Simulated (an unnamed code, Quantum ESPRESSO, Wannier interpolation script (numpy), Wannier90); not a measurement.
# Spin Hall response of HfN

How well does HfN turn a charge current into a spin current?

Program: the unnamed code. Level of theory: PBE, plane waves, spinors with spin–orbit coupling; Wannier interpolation. Results are calculated unless marked as measured.

Most raw output is cut from this account.

The database entry behind the starting cell differs from later determinations by our own check (about 0.3 % short), so it need not match the best structure at ambient conditions.

## Step 1: The starting structure

It takes space group Fm-3m (No. 225, cubic). Conventional cell: a = 4.512 Å, b = 4.512 Å, c = 4.512 Å, α = 90.00°, β = 90.00°, γ = 90.00°. Hf has 6 N at 2.26 Å nearest. Nearest to N lie 6 Hf at 2.26 Å. Farther neighbours and most contacts between anions are not listed.

The cell is taken from the Crystallography Open Database. 

## Step 2: The state with spin–orbit coupling

Without spin–orbit coupling the spin Hall conductivity of a non-magnetic crystal vanishes, so the run uses two-component states. It also sets the energy scale for the windows of the Wannier step. A path through the zone is solved too, as a test for the model.

input.yaml reads:

```yaml
crystal:
  lattice:
    - [0.0, 2.256, 2.256]
    - [2.256, 0.0, 2.256]
    - [2.256, 2.256, 0.0]
  atoms:
    - { symbol: Hf, position: [0.0, 0.0, 0.0] }
    - { symbol: "N", position: [0.5, 0.5, 0.5] }
kpoints:
  mp_grid: { grid: [8, 8, 8] }
  band_path:
    path:
      - [0.0, 0.0, 0.0]
      - [0.5, 0.0, 0.5]
      - [0.625, 0.25, 0.625]
      - [0.375, 0.375, 0.75]
      - [0.0, 0.0, 0.0]
      - [0.5, 0.5, 0.5]
    npoints: 15
scf:
  occupations: { method: fermi_dirac, width: 0.05 }
  n_extra_bands: 13
  max_iter: 120
hamiltonian:
  xc: pbe
magnetization:
  noncollinear: true
  spin_orbit: true
output:
  write_bands: true
  eigenvalues: true
checkpoint:
  write: ck
```

Command:

```
$ dft run input.yaml --threads 2 --pin off --max-ram 6144MiB --backend cpu --events-out ev --progress --plain --runs-dir out
```

The job ended after 5.9 s (2 threads of Arm Neoverse V2, shared host; peak memory 0.41 GiB; 11 s of CPU time).

Read from the output:

- Fermi energy: 23.99 eV

The run, held to time reversal, converged; its Fermi energy lies at 23.99 eV on this program's zero.

## Step 3: Overlaps and projections

Hall sums need up to millions of k-points, far too many to solve directly. Wannier functions carry the Hamiltonian from a coarse mesh to any point. States in the frozen window are kept exactly on the mesh, and the wide outer window gives the s and p orbitals states to project on.

Trial orbitals: Hf 6s, Hf 5d and N 2p (18 spinor functions). The windows are counted from the Fermi energy of the run before: outer to 15.6 eV above it, frozen to 1.7 eV.

input.yaml, the sections that differ from step 2:

```yaml
kpoints:
  mp_grid: { grid: [8, 8, 8] }
checkpoint:
  read: ck
output:
  wannier:
    kmesh: [5, 5, 5]
    projections:
      - { species: Hf, l: s, shell: 6 }
      - { species: Hf, l: d, shell: 5 }
      - { species: "N", l: p, shell: 2 }
    seedname: w
    disentanglement: { window: [14.91, 39.58], frozen_window: [14.91, 25.65] }
# crystal, scf, hamiltonian, magnetization: as in step 2
```

The job ended after 6.3 s (2 threads; peak memory 0.5 GiB).

The run wrote the overlaps, projections and energies for the next step.

## Step 4: Sums over the zone

The spin Berry curvature peaks sharply where spin–orbit coupling splits states near the Fermi energy, so the sum is repeated on finer meshes, and a temperature smooths the occupation step.

A script picks the subspace from the projections, lowers the spread by a short descent, and takes spin and orbital operators from the orthonormalised projections. Pairs of states closer than 0.02 eV are damped in the spin and orbital sums (the key broadening serves the optics alone). Meshes are rounded to multiples of the Wannier mesh, and the results are averaged over the point group, which imposes its zeros and equalities. The tops of the windows are set anew from the energies on the Wannier mesh. 

berry.in reads:

```
seed = w
model = projections
fermi_energy = 23.98595
temperature = 300
threads = 2
electrons = 7
meshes = 40 40 40  80 80 80  120 120 120
reduce_mesh = true
outer_window = 14.91 38.11
frozen_window = 14.91 25.90
subspace_iterations = 15
spread_steps = 150
start = atomic
broadening = 0.05
bands_file = bands.tsv
path = 0 0 0  0.5 0 0.5  0.625 0.25 0.625  0.375 0.375 0.75  0 0 0  0.5 0.5 0.5
check_window = 1.5
```

Command:

```
$ python berry.py berry.in
```

Elapsed: 36 s, on 2 threads; peak memory 0.22 GiB.

The model misses the run's bands near the Fermi energy by more than 50 meV r.m.s. or 400 meV, so its sums are not taken as properties.

Numbers from this step:

- least singular value of the projections: 0.2783
- miss along the path near the Fermi energy, r.m.s.: 0.08859 eV
- miss along the path near the Fermi energy, largest: 0.5897 eV

## Step 5: Summary of results

| Property | Result |
| --- | --- |
| Hall conductivities | none obtained |

In words: No Hall value is taken from this chain: the model missed its limits, as told above.

[Logs and program files are shortened in this print: banners, set-up blocks, solver, clock and traceback lines can be left out without a mark of their own.]

[Logs are printed without paths, hosts, clocks, repeated set-up lines and the standing remarks that a program may print on its own settings, such as how far it seeks lower states.]

[Hosts, paths, dates, database ids (printed as entryN), source tags and the programs' standing remarks are cut or masked in the printed files.]

[Where a cell is said to come from a database of computed structures, the database is the Materials Project.]

[Lattice constants of own cells that a recipe calls measured were typed without a cited source.]

[This study's Quantum ESPRESSO runs used version 7.5.]
